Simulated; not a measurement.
# Bi3O4Cl (C2/c): spin-orbit coupling beyond the local functionals

How far does spin-orbit coupling move the gap of Bi3O4Cl (C2/c)?

Program: an electronic-structure code. Level of theory: density functionals with and without spin-orbit coupling, plane waves, PAW. Results are calculated unless marked as measured.

## Step 1: The starting structure

The structure is monoclinic, space group C2/c (No. 15). Conventional cell: a = 19.281 Å, b = 5.648 Å, c = 5.695 Å, α = 90.00°, β = 105.65°, γ = 90.00°. Bi has 4 O at 2.19 to 2.37 Å nearest. Nearest to Bi lie 3 O at 2.10 to 2.13 Å and 1 Cl at 3.22 Å. Nearest to Cl lie 4 Bi at 3.22 to 3.31 Å. Nearest to O lie 2 Bi at 2.10 to 2.13 Å. Nearest to O lie 3 Bi at 2.10 to 2.37 Å. Farther neighbours and most contacts between anions are not listed.

The cell and positions come from the Crystallography Open Database and are kept as given unless a step says otherwise. Spin-orbit coupling is left out unless a step names it. The default PAW set here is soft_2. Its files were made with PBE.

## Step 2: HSE06, 2×2×2 mesh

This step: DFT, HSE06, plane waves, PAW.

input.yaml

```yaml
crystal:
  lattice:
    - [9.6406818171, -2.8238, 0.0]
    - [9.6406818171, 2.8238, 0.0]
    - [-1.5365156966, 0.0, 5.484222887]
  atoms:
    - { symbol: Bi, position: [0.2925, 0.7075, 0.75] }
    - { symbol: Bi, position: [0.7075, 0.2925, 0.25] }
    - { symbol: Bi, position: [0.93879, 0.35443, 0.9332] }
    - { symbol: Bi, position: [0.64557, 0.06121, 0.5668] }
    - { symbol: Bi, position: [0.06121, 0.64557, 0.0668] }
    - { symbol: Bi, position: [0.35443, 0.93879, 0.4332] }
    - { symbol: Cl, position: [0.0, 0.5, 0.5] }
    - { symbol: Cl, position: [0.5, 0.0, 0.0] }
    - { symbol: O, position: [0.055, 0.1312, 0.6074] }
    - { symbol: O, position: [0.8688, 0.945, 0.8926] }
    - { symbol: O, position: [0.945, 0.8688, 0.3926] }
    - { symbol: O, position: [0.1312, 0.055, 0.1074] }
    - { symbol: O, position: [0.4988, 0.6314, 0.4794] }
    - { symbol: O, position: [0.3686, 0.5012, 0.0206] }
    - { symbol: O, position: [0.5012, 0.3686, 0.5206] }
    - { symbol: O, position: [0.6314, 0.4988, 0.9794] }
kpoints:
  mp_grid: { grid: [2, 2, 2] }
  band_path:
    path:
      - [0.0, 0.0, 0.0]
      - [-0.27313186, 0.27313186, 0.0]
      - [-0.72686814, -0.27313186, 0.0]
      - [-0.5, -0.5, 0.0]
      - [-0.5, -0.5, 0.5]
      - [-0.74799509, -0.25200491, 0.5]
      - [-0.25200491, 0.25200491, 0.5]
      - [0.0, 0.0, 0.5]
      - [-0.5, 0.0, 0.0]
    npoints: 1
hamiltonian:
  xc: hse06
scf:
  occupations: { method: fixed }
  n_extra_bands: 9
output:
  eigenvalues: true
  write_density: true
  write_potential: true
  elf: true
  volumetric_format: npy
```

Command:

```bash
> dft run input.yaml --threads 3 --pin off --max-ram 92160MiB --backend cuda --events-out ev --progress --plain --runs-dir out --devices 1 --max-vram 13GiB
```

Numbers of over 12 decimals in the logs are rounded to 6 here.

The program printed:

```text
scf.n_extra_bands = 9 over 76 filled bands (N_el = 152.0): the run solves 85 bands
exact exchange: scf.exx.singularity resolves to wigner_seitz, which cuts the screened interaction at the faces of the exchange supercell's Wigner-Seitz cell, so that each pair interacts once, at the shortest of its separations (the periodic images that this leaves out come, for a point-like exchange hole, to about 0.001 eV on a filled level). The cut falls within the interaction's reach, and what an exchange supercel [...]
GPUs: using 1 of 1 available (devices: 1).
Engine: dft, x86_64-unknown-linux-gnu
Pseudopotentials: kind: paw
Pseudopotential: Bi, paw, valence charge 15, recommended cutoff 420 eV (normal), Bi.paw
Pseudopotential: Cl, paw, valence charge 7, recommended cutoff 420 eV (normal), Cl.paw
Pseudopotential: O, paw, valence charge 6, recommended cutoff 420 eV (normal), O.paw
Functional definition: HSE06
  parameter a = 0.25
  parameter omega = 0.11/bohr
  exchange = pbe_x - a*pbe_x_sr(omega) + a*exact_x_sr(omega)
  correlation = pbe_c
davidson cushion auto → on  (no smearing: the cushion is to keep the highest requested band from converging to the state above it; pin scf.eigensolver.cushion to override)
device memory: the entry about to start is reckoned to put 4.9 GiB on a device that reports 49.0 GiB free (of which the cap on the GPU budget leaves the run 13.0 GiB)
GPU FFT provider: cuFFT
GPU libraries: cuBLAS 13.8.2, cuFFT 12.4.0, cuSOLVER 12.3.4
Crystal: 16 atoms, lattice volume = 298.598 Å³
Basis set: ecut = 420 eV, 5857 PW (Γ)
Bands: 85, of which v1, the nominal top of the filled ones, is band 76 counted from 1 (75 counted from 0)
Symmetry: 4 space group operations
Space group: C2/c (ITA 15), of the structure as read, at distance tolerance 6.7e-5 Å
k-points: 6 of 8
Non-local potential: Bi, projectors of the file, l = 0: 2, l = 1: 2, l = 2: 2, l = 3: 2
Non-local potential: Cl, projectors of the file, l = 0: 2, l = 1: 2, l = 2: 2
Non-local potential: O, projectors of the file, l = 0: 2, l = 1: 2, l = 2: 1
PAW form: soft (Blöchl's): semilocal exchange-correlation on the pseudo side does not see the compensation charge
PAW frozen core: Bi, regenerated for the run's functional, and the local potential with it (the file was generated under x = pbe(κ = 0.804, μ = 0.219515), c = pbe(β = 0.066725))
PAW frozen core: Cl, regenerated for the run's functional, and the local potential with it (the file was generated under x = pbe(κ = 0.804, μ = 0.219515), c = pbe(β = 0.066725))
PAW frozen core: O, regenerated for the run's functional, and the local potential with it (the file was generated under x = pbe(κ = 0.804, μ = 0.219515), c = pbe(β = 0.066725))
PAW one-centre angular grid: Bi, 590 points (default); XC on 64 Gauss nodes
[...]
Frozen-core exchange: fock
SCF iter   1: F=—  HF=-81098.190462 eV  |F-HF|=—  |Δ(HF+E_count)|=         —  Δρ=1.08e-4  dr2=4.06e-5  ethr=7.18e-7  ⟨swp⟩=3.0  Hψ=1158  notcnv=0
preconditioner: auto → none  [insulator: Δε(μ)=3.621 eV  Ē_g=18.776 eV  n_scr=62 (ndim 8)  ℏωp=26.5 eV  f_vac=0.039]
iter 2 solved again at ethr=5.97e-10 eV; its pass at ethr=2.50e-8 eV (dr2=9.08e-7 eV) is discarded
SCF iter   2: F=—  HF=-81098.190459 eV  |F-HF|=—  |Δ(HF+E_count)|=   3.67e-6  Δρ=2.94e-5  dr2=1.67e-6  ethr=5.97e-10  ⟨swp⟩=4.0  Hψ=2878  notcnv=0
SCF iter   3: F=—  HF=-81098.190465 eV  |F-HF|=—  |Δ(HF+E_count)|=   6.37e-6  Δρ=2.14e-5  dr2=1.17e-6  ethr=5.76e-10  ⟨swp⟩=5.5  Hψ=1849  notcnv=0
SCF iter   4: F=—  HF=-81098.190465 eV  |F-HF|=—  |Δ(HF+E_count)|=   3.08e-7  Δρ=8.76e-6  dr2=2.61e-7  ethr=5.76e-10  ⟨swp⟩=4.0  Hψ=1422  notcnv=0
SCF iter   5: F=-81098.190465 eV  HF=-81098.190465 eV  |F-HF|=2.28e-9  |Δ(HF+E_count)|=   5.42e-8  Δρ=1.36e-6  dr2=2.73e-8  ethr=1.44e-10  ⟨swp⟩=3.0  Hψ=1268  notcnv=0
SCF 3 converged in 5 iterations: F = -81098.190465 eV  dr2 = 2.73e-8
[...]
hybrid outer 2: dexx = +6.488e-6 eV, tail = 1.09e-7 eV, Δε = 4.06e-3 eV (about 1.11e-4 eV left of the loop's levels)
device memory: the entry about to start is reckoned to put 1.7 GiB on a device that reports 33.4 GiB free (of which the cap on the GPU budget leaves the run 13.0 GiB)
NSCF: frozen V_eff on 9 k-points
hybrid SCF converged: 2 outer / 13 inner (+4 warm-up), last move |dexx| = 6.49e-6 eV, tail = 1.09e-7 eV
Stability not checked: this state was not tested for a lower state beside it, because the functional holds exact exchange (a hybrid, or Hartree-Fock), whose exchange loop this test does not read (fock_operator; see scf.lower_state_search)
Free energy (F): -81098.190464 eV
Frozen-core exchange: fock
Harris-Foulkes:  -81098.190464 eV  (|F-HF|=2.28e-9)
Internal energy: -81098.190464 eV  (E = F + TS)
E sigma→0 (E₀):  -81098.190464 eV
Fermi energy:    7.070260 eV
--- Per-component energies (eV) ---
  E_band       = -967.492949
  E_kinetic    = 3533.007543
  E_local      = -13991.870176  (includes V_loc(G=0)·N_el)
  E_nonlocal   = 3830.797805
  E_hartree    = 4909.039065
  E_xc         = -1375.387637
  E_vxc        = -1485.004041  (∫ρ·V_xc dr)
  E_exx        = -395.466662  (= α·E_x^exact, valence–valence)
  E_paw        = -66538.487420  (= ΣΔE_a)
  E_vpaw       = -1881.585598  (= ΣTr[D̂ρ^β])
  E_aug_tail   = 0.016292  (compensation charges beyond the density's cutoff)
  E_ewald      = -11070.312406
  E_core_change = 0.473131  (= ΣΔE_core)
  E_smearing   = -0.000000  (= −TS)
  E_closure    = -0.000000  (closes the sum)
  Σ components = -81098.190464   (vs F -81098.190464, Δ=-1.46e-11)
--- Band table (eV; the first three rows and the last of 6) ---
  k-point 0: bands = [... 72 lower, 6.0438, 6.3751, 6.4778, 6.7209, 10.9084, 11.1071, 11.4248, 11.7577, ... 5 higher]
  k-point 1: bands = [... 72 lower, 6.2276, 6.2276, 6.6966, 6.6966, 11.2605, 11.2605, 12.0766, 12.0766, ... 5 higher]
  k-point 2: bands = [... 72 lower, 6.0884, 6.1148, 6.2283, 7.0532, 11.3082, 11.7983, 12.0464, 12.1556, ... 5 higher]
  k-point 5: bands = [... 72 lower, 6.2883, 6.2883, 6.6404, 6.6404, 11.6876, 11.6876, 12.1304, 12.1304, ... 5 higher]
```

Run time: 62 s. Hardware: 1 × NVIDIA H100 80GB HBM3 (shared by 6 runs) with 3 threads of AMD EPYC 7R13 (Zen 3), shared host; peak memory 1.6 GiB.

This step gave:

```
gap                     : 3.622 eV
valence top at          : Y_2
conduction bottom at    : Y_2
least direct gap        : 3.622 eV
exact-exchange fraction : 0.25
```

The gap is direct, at (-0.500, -0.500, 0.000).

## Step 3: HSE06+SOC, 2×2×2 mesh

The many-body steps leave out spin-orbit coupling, so its effect is taken from a two-component run, with twice the bands.

This step: DFT, HSE06 with spin-orbit coupling, plane waves, PAW.

Edit input.yaml of step 2 so:

```diff
@@ -40,8 +40,7 @@
   occupations: { method: fixed }
-  n_extra_bands: 9
+  n_extra_bands: 18
+magnetization:
+  noncollinear: true
+  spin_orbit: true
 output:
   eigenvalues: true
-  write_density: true
-  write_potential: true
-  elf: true
-  volumetric_format: npy
```

The program printed:

```text
[...]
GPUs: using 1 of 1 available (devices: 1).
[...]
non-collinear run that drives no moment, with spin-orbit: no starting moment large enough to seed its density (crystal.atoms[].spin), no starting occupations that ask for one, no magnetisation constraint and no magnetic field, so the semilocal B_xc is pinned to zero
[...]
GPU FFT provider: cuFFT
GPU libraries: cuBLAS 13.8.2, cuFFT 12.4.0, cuSOLVER 12.3.4
Crystal: 16 atoms, lattice volume = 298.598 Å³
Basis set: ecut = 420 eV, 5857 PW (Γ)
Bands: 170, of which v1, the nominal top of the filled ones, is band 152 counted from 1 (151 counted from 0)
Symmetry: 4 space group operations + 4 with time reversal
[...]
k-points: 6 of 8
Projection manifold: j_resolved (fully-relativistic pseudo-atomic orbitals)
[...]
GPU buffer pool allocated for 207360 grid points (all kernels)
[...]
SCF iter   1: F=—  HF=-81327.660978 eV  |F-HF|=—  |Δ(HF+E_count)|=         —  Δρ=4.88e-2  dr2=7.08e0  dr2_m=0.00e0 (ungated)  ethr=1.00e-1  |M|=0.00e0 ∫|m|=0.00e0 μB  |m|>n=0.0e0 m-floor=0.0e0 τ_xc=0.0e0  β_m=0.30  ⟨swp⟩=4.0  Hψ=3871  notcnv=0
[...]
SCF iter   6: F=-81326.168313 eV  HF=-81326.168421 eV  |F-HF|=1.09e-4  |Δ(HF+E_count)|=   3.13e-3  Δρ=4.86e-4  dr2=5.18e-4  dr2_m=0.00e0 (ungated)  ethr=4.15e-6  |M|=0.00e0 ∫|m|=0.00e0 μB  |m|>n=0.0e0 m-floor=0.0e0 τ_xc=0.0e0  ⟨swp⟩=3.0  Hψ=2546  notcnv=0
SCF 1 stopped early in 6 iterations: F = -81326.168313 eV  dr2 = 5.18e-4
[...]
GPU FFT provider: cuFFT
GPU libraries: cuBLAS 13.8.2, cuFFT 12.4.0, cuSOLVER 12.3.4
Projection manifold: j_resolved (fully-relativistic pseudo-atomic orbitals)
[...]
GPU buffer pool allocated for 207360 grid points (all kernels)
[...]
Frozen-core exchange: fock
SCF iter   1: F=—  HF=-81170.369013 eV  |F-HF|=—  |Δ(HF+E_count)|=         —  Δρ=7.78e-3  dr2=2.09e-1  dr2_m=0.00e0 (ungated)  ethr=3.41e-6  |M|=0.00e0 ∫|m|=0.00e0 μB  |m|>n=0.0e0 m-floor=0.0e0 τ_xc=0.0e0  β_m=0.30  ⟨swp⟩=7.3  Hψ=5366  notcnv=0
[...]
SCF iter   6: F=-81170.376180 eV  HF=-81170.376205 eV  |F-HF|=2.51e-5  |Δ(HF+E_count)|=   5.40e-5  Δρ=1.24e-4  dr2=6.24e-5  dr2_m=0.00e0 (ungated)  ethr=2.04e-7  |M|=0.00e0 ∫|m|=0.00e0 μB  |m|>n=0.0e0 m-floor=0.0e0 τ_xc=0.0e0  ⟨swp⟩=3.0  Hψ=2346  notcnv=0
SCF 2 stopped early in 6 iterations: F = -81170.376180 eV  dr2 = 6.24e-5
[...]
hybrid outer 1: dexx = +7.734e-2 eV, tail = 3.22e-4 eV
GPU FFT provider: cuFFT
GPU libraries: cuBLAS 13.8.2, cuFFT 12.4.0, cuSOLVER 12.3.4
Projection manifold: j_resolved (fully-relativistic pseudo-atomic orbitals)
GPU buffer pool allocated for 207360 grid points (all kernels)
[...]
Frozen-core exchange: fock
SCF iter   1: F=—  HF=-81170.373774 eV  |F-HF|=—  |Δ(HF+E_count)|=         —  Δρ=1.04e-4  dr2=3.62e-5  dr2_m=0.00e0 (ungated)  ethr=1.06e-6  |M|=0.00e0 ∫|m|=0.00e0 μB  |m|>n=0.0e0 m-floor=0.0e0 τ_xc=0.0e0  β_m=0.30  ⟨swp⟩=3.0  Hψ=2286  notcnv=0
[...]
SCF iter   5: F=-81170.373779 eV  HF=-81170.373779 eV  |F-HF|=1.03e-8  |Δ(HF+E_count)|=   3.88e-8  Δρ=2.90e-6  dr2=3.70e-8  dr2_m=0.00e0 (ungated)  ethr=7.81e-11  |M|=0.00e0 ∫|m|=0.00e0 μB  |m|>n=0.0e0 m-floor=0.0e0 τ_xc=0.0e0  ⟨swp⟩=3.2  Hψ=3024  notcnv=0
SCF 3 converged in 5 iterations: F = -81170.373779 eV  dr2 = 3.70e-8
[...]
NSCF: frozen V_eff on 9 k-points
[...]
Magnetization: |M| = 0.0000 μB,  M = (+0.0000, +0.0000, +0.0000) μB
Absolute magnetization: 0.0000 μB (∫|m|)
  site 0: m = (+0.0000, +0.0000, +0.0000) μB, |m| = 0.0000 μB  (R = 0.90 Å)
  site 1: m = (+0.0000, +0.0000, +0.0000) μB, |m| = 0.0000 μB  (R = 0.90 Å)
  site 2: m = (+0.0000, +0.0000, +0.0000) μB, |m| = 0.0000 μB  (R = 0.86 Å)
  site 3: m = (+0.0000, +0.0000, +0.0000) μB, |m| = 0.0000 μB  (R = 0.86 Å)
  site 4: m = (+0.0000, +0.0000, +0.0000) μB, |m| = 0.0000 μB  (R = 0.86 Å)
  site 5: m = (+0.0000, +0.0000, +0.0000) μB, |m| = 0.0000 μB  (R = 0.86 Å)
  site 6: m = (+0.0000, +0.0000, +0.0000) μB, |m| = 0.0000 μB  (R = 1.33 Å)
  site 7: m = (+0.0000, +0.0000, +0.0000) μB, |m| = 0.0000 μB  (R = 1.33 Å)
[...]
site 12: m = (+0.0000, +0.0000, +0.0000) μB, |m| = 0.0000 μB  (R = 0.86 Å)
  site 13: m = (+0.0000, +0.0000, +0.0000) μB, |m| = 0.0000 μB  (R = 0.86 Å)
  site 14: m = (+0.0000, +0.0000, +0.0000) μB, |m| = 0.0000 μB  (R = 0.86 Å)
  site 15: m = (+0.0000, +0.0000, +0.0000) μB, |m| = 0.0000 μB  (R = 0.86 Å)
Free energy (F): -81170.373778 eV
Frozen-core exchange: fock
[...]
Internal energy: -81170.373778 eV  (E = F + TS)
E sigma→0 (E₀):  -81170.373778 eV
Fermi energy:    6.992319 eV
[...]
--- Band table (eV; the first three rows and the last of 6) ---
  k-point 0: bands = [... 148 lower, 6.4003, 6.4003, 6.6493, 6.6493, 10.4112, 10.4112, 10.7746, 10.7746, ... 14 higher]
  k-point 1: bands = [... 148 lower, 6.6032, 6.6032, 6.6032, 6.6032, 10.7852, 10.7852, 10.7852, 10.7852, ... 14 higher]
  k-point 2: bands = [... 148 lower, 6.1778, 6.1778, 6.9621, 6.9621, 10.7816, 10.7816, 11.2321, 11.2321, ... 14 higher]
  k-point 5: bands = [... 148 lower, 6.5510, 6.5510, 6.5510, 6.5510, 11.1095, 11.1095, 11.1095, 11.1095, ... 14 higher]
```

The job ended after 3 min (1 × NVIDIA H100 80GB HBM3 (shared by 6 runs) with 3 threads; peak memory 2.8 GiB).

This step gave:

- gap: 3.358 eV
- valence top at: Y_2
- conduction bottom at: Y_2
- least direct gap: 3.358 eV
- exact-exchange fraction: 0.25

The gap stands −0.26 eV against HSE06.

## Step 4: Together

Times are wall times on 1 × NVIDIA H100 80GB HBM3 (shared by 6 runs) with 3 threads of AMD EPYC 7R13 (Zen 3), shared host, good to a factor of about two.

| level | gap (eV) | with coupling (eV) | change (eV) | time | with coupling |
| --- | --- | --- | --- | --- | --- |
| HSE06 | 3.62 | 3.36 | −0.26 | 62 s | 3 min |

## Step 5: Results

- HSE06: 3.62 eV
- HSE06+SOC: 3.36 eV

What this shows: Spin-orbit coupling changes the gap by −0.26 eV and the least direct gap by −0.26 eV.

[Paths, hosts, dates, memory and timing lines, banners, echoed tables and standing remarks are left out of the program output.]

[Logs are printed without paths, hosts, clocks, repeated set-up lines and the standing remarks that a program may print on its own settings, such as how far it seeks lower states.]

[Runs of the session that timed out or met a known fault of the program may be left out.]

[Cells called generated may have been cut or substituted from an entry of the Crystallography Open Database or the Materials Project.]

[Hosts, paths, dates, database ids (printed as entryN), source tags and the programs' standing remarks are cut or masked in the printed files.]
